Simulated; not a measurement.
# Magnetic state of MnCuAs from several starts, part 2 of 2

Aim: find out whether MnCuAs carries moments, and which collinear order costs least.

Plane-wave spin-polarised DFT; first run at PBEsol; each input names its own settings.

So far, largest site moment (μB): step 2 (order 1, typed as ferro ++) 3.34; step 3 (run 2 (antiferro +−)) 3.34; step 4 (start 3: antiferro q=(0,0,1/2) +−+−) 3.35; step 5 (start 4: antiferro q=(1/2,1/2,1/2) +−+−) 3.34.

In doubt: warnings of the run leave room for a lower electronic state (steps 6, 7), so energies may not be the lowest and differences between runs may mislead.

## 6. Start 5: antiferro q=(0,1/2,1/2) +−+−

Level of this step: PBEsol; plane-wave spin-polarised DFT, collinear, default PAW files, self-consistent single point.

This order needs a doubled cell of 12 atoms.

This run holds the same structure in another cell (a 7.399 → 3.699 Å, b 5.232 → 7.399 Å, α 69.3 → 60.0°, β 60.0 → 90.0°, γ 45.0 → 90.0°).

File input.yaml:

```yaml
crystal:
  lattice:
    - [3.699491, 0.0, 0.0]
    - [0.0, 7.398982, 0.0]
    - [0.0, 3.699491, 6.408422]
  atoms:
    - { symbol: Mn, position: [0.0, 0.16799, 0.16402], spin: 3.5 }
    - { symbol: Mn, position: [0.0, 0.66799, 0.16402], spin: -3.5 }
    - { symbol: Mn, position: [0.5, 0.58201, 0.83598], spin: 3.5 }
    - { symbol: Mn, position: [0.5, 0.08201, 0.83598], spin: -3.5 }
    - { symbol: Cu, position: [0.0, 0.75, 0.5] }
    - { symbol: Cu, position: [0.0, 0.25, 0.5] }
    - { symbol: Cu, position: [0.5, 0.0, 0.5] }
    - { symbol: Cu, position: [0.5, 0.5, 0.5] }
    - { symbol: As, position: [0.0, 0.861877, 0.776246] }
    - { symbol: As, position: [0.0, 0.361877, 0.776246] }
    - { symbol: As, position: [0.5, 0.888123, 0.223754] }
    - { symbol: As, position: [0.5, 0.388123, 0.223754] }
magnetization:
  spin_polarized: true
kpoints:
  mp_grid: { grid: [10, 6, 6] }
hamiltonian:
  xc: pbesol
scf:
  occupations: { method: fermi_dirac, width: 0.1 }
checkpoint:
  write: ground.run
  compress: false
  write_wavefunctions: false
  write_every: 100000
```

The run is started by

```sh
$ dft run input.yaml --threads 8 --pin off --max-ram 15360MiB --backend cpu --events-out ev --progress --plain --runs-dir out
```

Numbers of over 12 decimals in the logs are rounded to 6 here.

What it wrote:

```text
[...]
Crystal: 12 atoms, lattice volume = 175.414 Å³
Basis set: ecut = 420 eV, 3421 PW (Γ)
Bands: 126, of which v1, the nominal top of the filled ones, is band 98 counted from 1 (97 counted from 0)
Symmetry: 4 space group operations
[...]
k-points: 120 of 360
[...]
Starting moments: Σ|m| = 14 μB on 4 of 12 sites
[...]
Free energy (F): -61081.952266 eV
[...]
Internal energy: -61081.745582 eV  (E = F + TS)
E sigma→0 (E₀):  -61081.848924 eV
Entropy (-TS):   -0.206684 eV (-17.224 meV/atom)
Fermi energy:    15.263531 eV
[...]
[key lines of the parts left out:]
SCF converged after 14 iterations
Magnetization: 0.0000 μB (98.0000 up, 98.0000 down)
```

Elapsed: 44 s, on 8 threads of Arm Neoverse V2, shared host; peak memory 3.5 GiB; 5.7 min of CPU time.

The run ends antiferromagnetic, with moments up to 3.33 μB, 4.20 meV an atom below the first run in free energy.

## 7. Start 6: antiferro q=(0,1/2,0) +−+−

The cell is doubled to 12 atoms to hold this order.

This run holds the same structure in another cell (c 7.400 → 6.408 Å, α 60.0 → 90.0°).

input.yaml, the sections that differ from step 6:

```yaml
crystal:
  lattice:
    - [3.699491, 0.0, 0.0]
    - [0.0, 7.398982, 0.0]
    - [0.0, 0.0, 6.408422]
  atoms:
    - { symbol: Mn, position: [0.0, 0.25, 0.16402], spin: 3.5 }
    - { symbol: Mn, position: [0.0, 0.75, 0.16402], spin: -3.5 }
    - { symbol: Mn, position: [0.5, 0.0, 0.83598], spin: 3.5 }
    - { symbol: Mn, position: [0.5, 0.5, 0.83598], spin: -3.5 }
    - { symbol: Cu, position: [0.0, 0.0, 0.5] }
    - { symbol: Cu, position: [0.0, 0.5, 0.5] }
    - { symbol: Cu, position: [0.5, 0.25, 0.5] }
    - { symbol: Cu, position: [0.5, 0.75, 0.5] }
    - { symbol: As, position: [0.0, 0.25, 0.776246] }
    - { symbol: As, position: [0.0, 0.75, 0.776246] }
    - { symbol: As, position: [0.5, 0.0, 0.223754] }
    - { symbol: As, position: [0.5, 0.5, 0.223754] }
kpoints:
  mp_grid: { grid: [10, 5, 6] }
# magnetization, hamiltonian, scf, checkpoint: as in step 6
```

What it wrote:

```text
[...]
Crystal: 12 atoms, lattice volume = 175.414 Å³
Basis set: ecut = 420 eV, 3437 PW (Γ)
Bands: 126, of which v1, the nominal top of the filled ones, is band 98 counted from 1 (97 counted from 0)
Symmetry: 4 space group operations
[...]
k-points: 96 of 300
[...]
Starting moments: Σ|m| = 14 μB on 4 of 12 sites
[...]
Free energy (F): -61081.872301 eV
[...]
Internal energy: -61081.653496 eV  (E = F + TS)
E sigma→0 (E₀):  -61081.762898 eV
Entropy (-TS):   -0.218805 eV (-18.234 meV/atom)
Fermi energy:    15.253973 eV
[...]
[key lines of the parts left out:]
SCF converged after 14 iterations
Magnetization: 0.0000 μB (98.0000 up, 98.0000 down)
```

Elapsed: 37 s, on 8 threads; peak memory 2.9 GiB; 4.7 min of CPU time.

The run ends antiferromagnetic, with moments up to 3.32 μB, 2.47 meV an atom above the first run in free energy.

## 8. Ranking

Lowest of the starts tried; no proof of the ground state. Ranking, by row:

```tsv
typed order	final state	order kept	energy over the lowest (meV an atom)	energy (meV a magnetic atom)	largest moment (μB)	net moment (μB a cell)	atoms
antiferro +-	antiferromagnetic	yes	0	0	3.339	0	6
antiferro q=(0,0,1/2) +-+-	antiferromagnetic	yes	10.43	31.28	3.353	0	12
antiferro q=(1/2,1/2,1/2) +-+-	antiferromagnetic	yes	25.72	77.17	3.338	0	12
antiferro q=(0,1/2,1/2) +-+-	antiferromagnetic	yes	43.54	130.6	3.328	0	12
ferro ++	ferromagnetic	yes	47.73	143.2	3.344	7.116	6
antiferro q=(0,1/2,0) +-+-	antiferromagnetic	yes	50.2	150.6	3.322	0	12
```

## 9. Do the couplings give these energies?

Couplings from a run on the lowest state (constrained moments), the nearest shells, then any above a tenth of the largest J:

```tsv
pair	distance (Å)	mean J (meV)	range within the shell (meV)
Mn–Mn	3.36	-17.8	0
Mn–Mn	3.70	3.42	0
Mn–Mn	5.04	-4.07	0
Mn–Mn	5.23	9.62	0
Mn–Mn	6.22	0.510	0
Mn–Mn	6.41	-3.63	0
Mn–Mn	7.26	-0.970	0
Mn–Mn	7.40	-0.106	2.1
```

With E = −Σ J e·e over ordered pairs, summed pair by pair out to 11.61 Å, the orders cost (meV a magnetic atom):

```tsv
typed order	self-consistent	from the couplings
antiferro +-	0.0	0.0
antiferro q=(0,0,1/2) +-+-	31.3	33.0
antiferro q=(1/2,1/2,1/2) +-+-	77.2	96.5
antiferro q=(0,1/2,1/2) +-+-	130.6	156.9
ferro ++	143.2	184.2
antiferro q=(0,1/2,0) +-+-	150.6	171.7
```

## 10. Results

| Quantity | Value |
| --- | --- |
| lowest state found | antiferromagnetic (typed antiferro +−) |
| largest site moment in that state | 3.34 μB |
| net moment a cell in that state | 0 μB |
| next state | antiferromagnetic, 31.3 meV a magnetic atom higher |

**Reading.** Of the runs that finished, the antiferromagnetic state from the start «antiferro +−» lies lowest, with moments up to 3.34 μB, 31 meV a magnetic atom below the next, another antiferromagnetic state. The moments on Mn change by no more than 1 % between the orders, so they keep their size. The couplings rank the orders otherwise than the self-consistent runs; why was not tested.

To bear in mind: The k meshes of the cells are not all equivalent, which blurs small differences. Only free energies at a smearing of 0.1 eV are compared; with states at the Fermi level the differences shift at zero width. Only 6 distinct end states were reached, which is no proof of the ground state: further patterns and wavevectors are not in the ranking. The cell is a computed entry of a database, at its computed volume; whether it is the phase that this substance takes at low temperature was not checked, so the results belong to this structure alone.

[Logs and program files are shortened in this print: banners, set-up blocks, solver, clock and traceback lines can be left out without a mark of their own.]

[Logs are printed without paths, hosts, clocks, repeated set-up lines and the standing remarks that a program may print on its own settings, such as how far it seeks lower states.]

[Hosts, paths, dates, database ids (printed as entryN), source tags and the programs' standing remarks are cut or masked in the printed files.]

[Where a cell is said to come from a database of computed structures, the database is the Materials Project.]
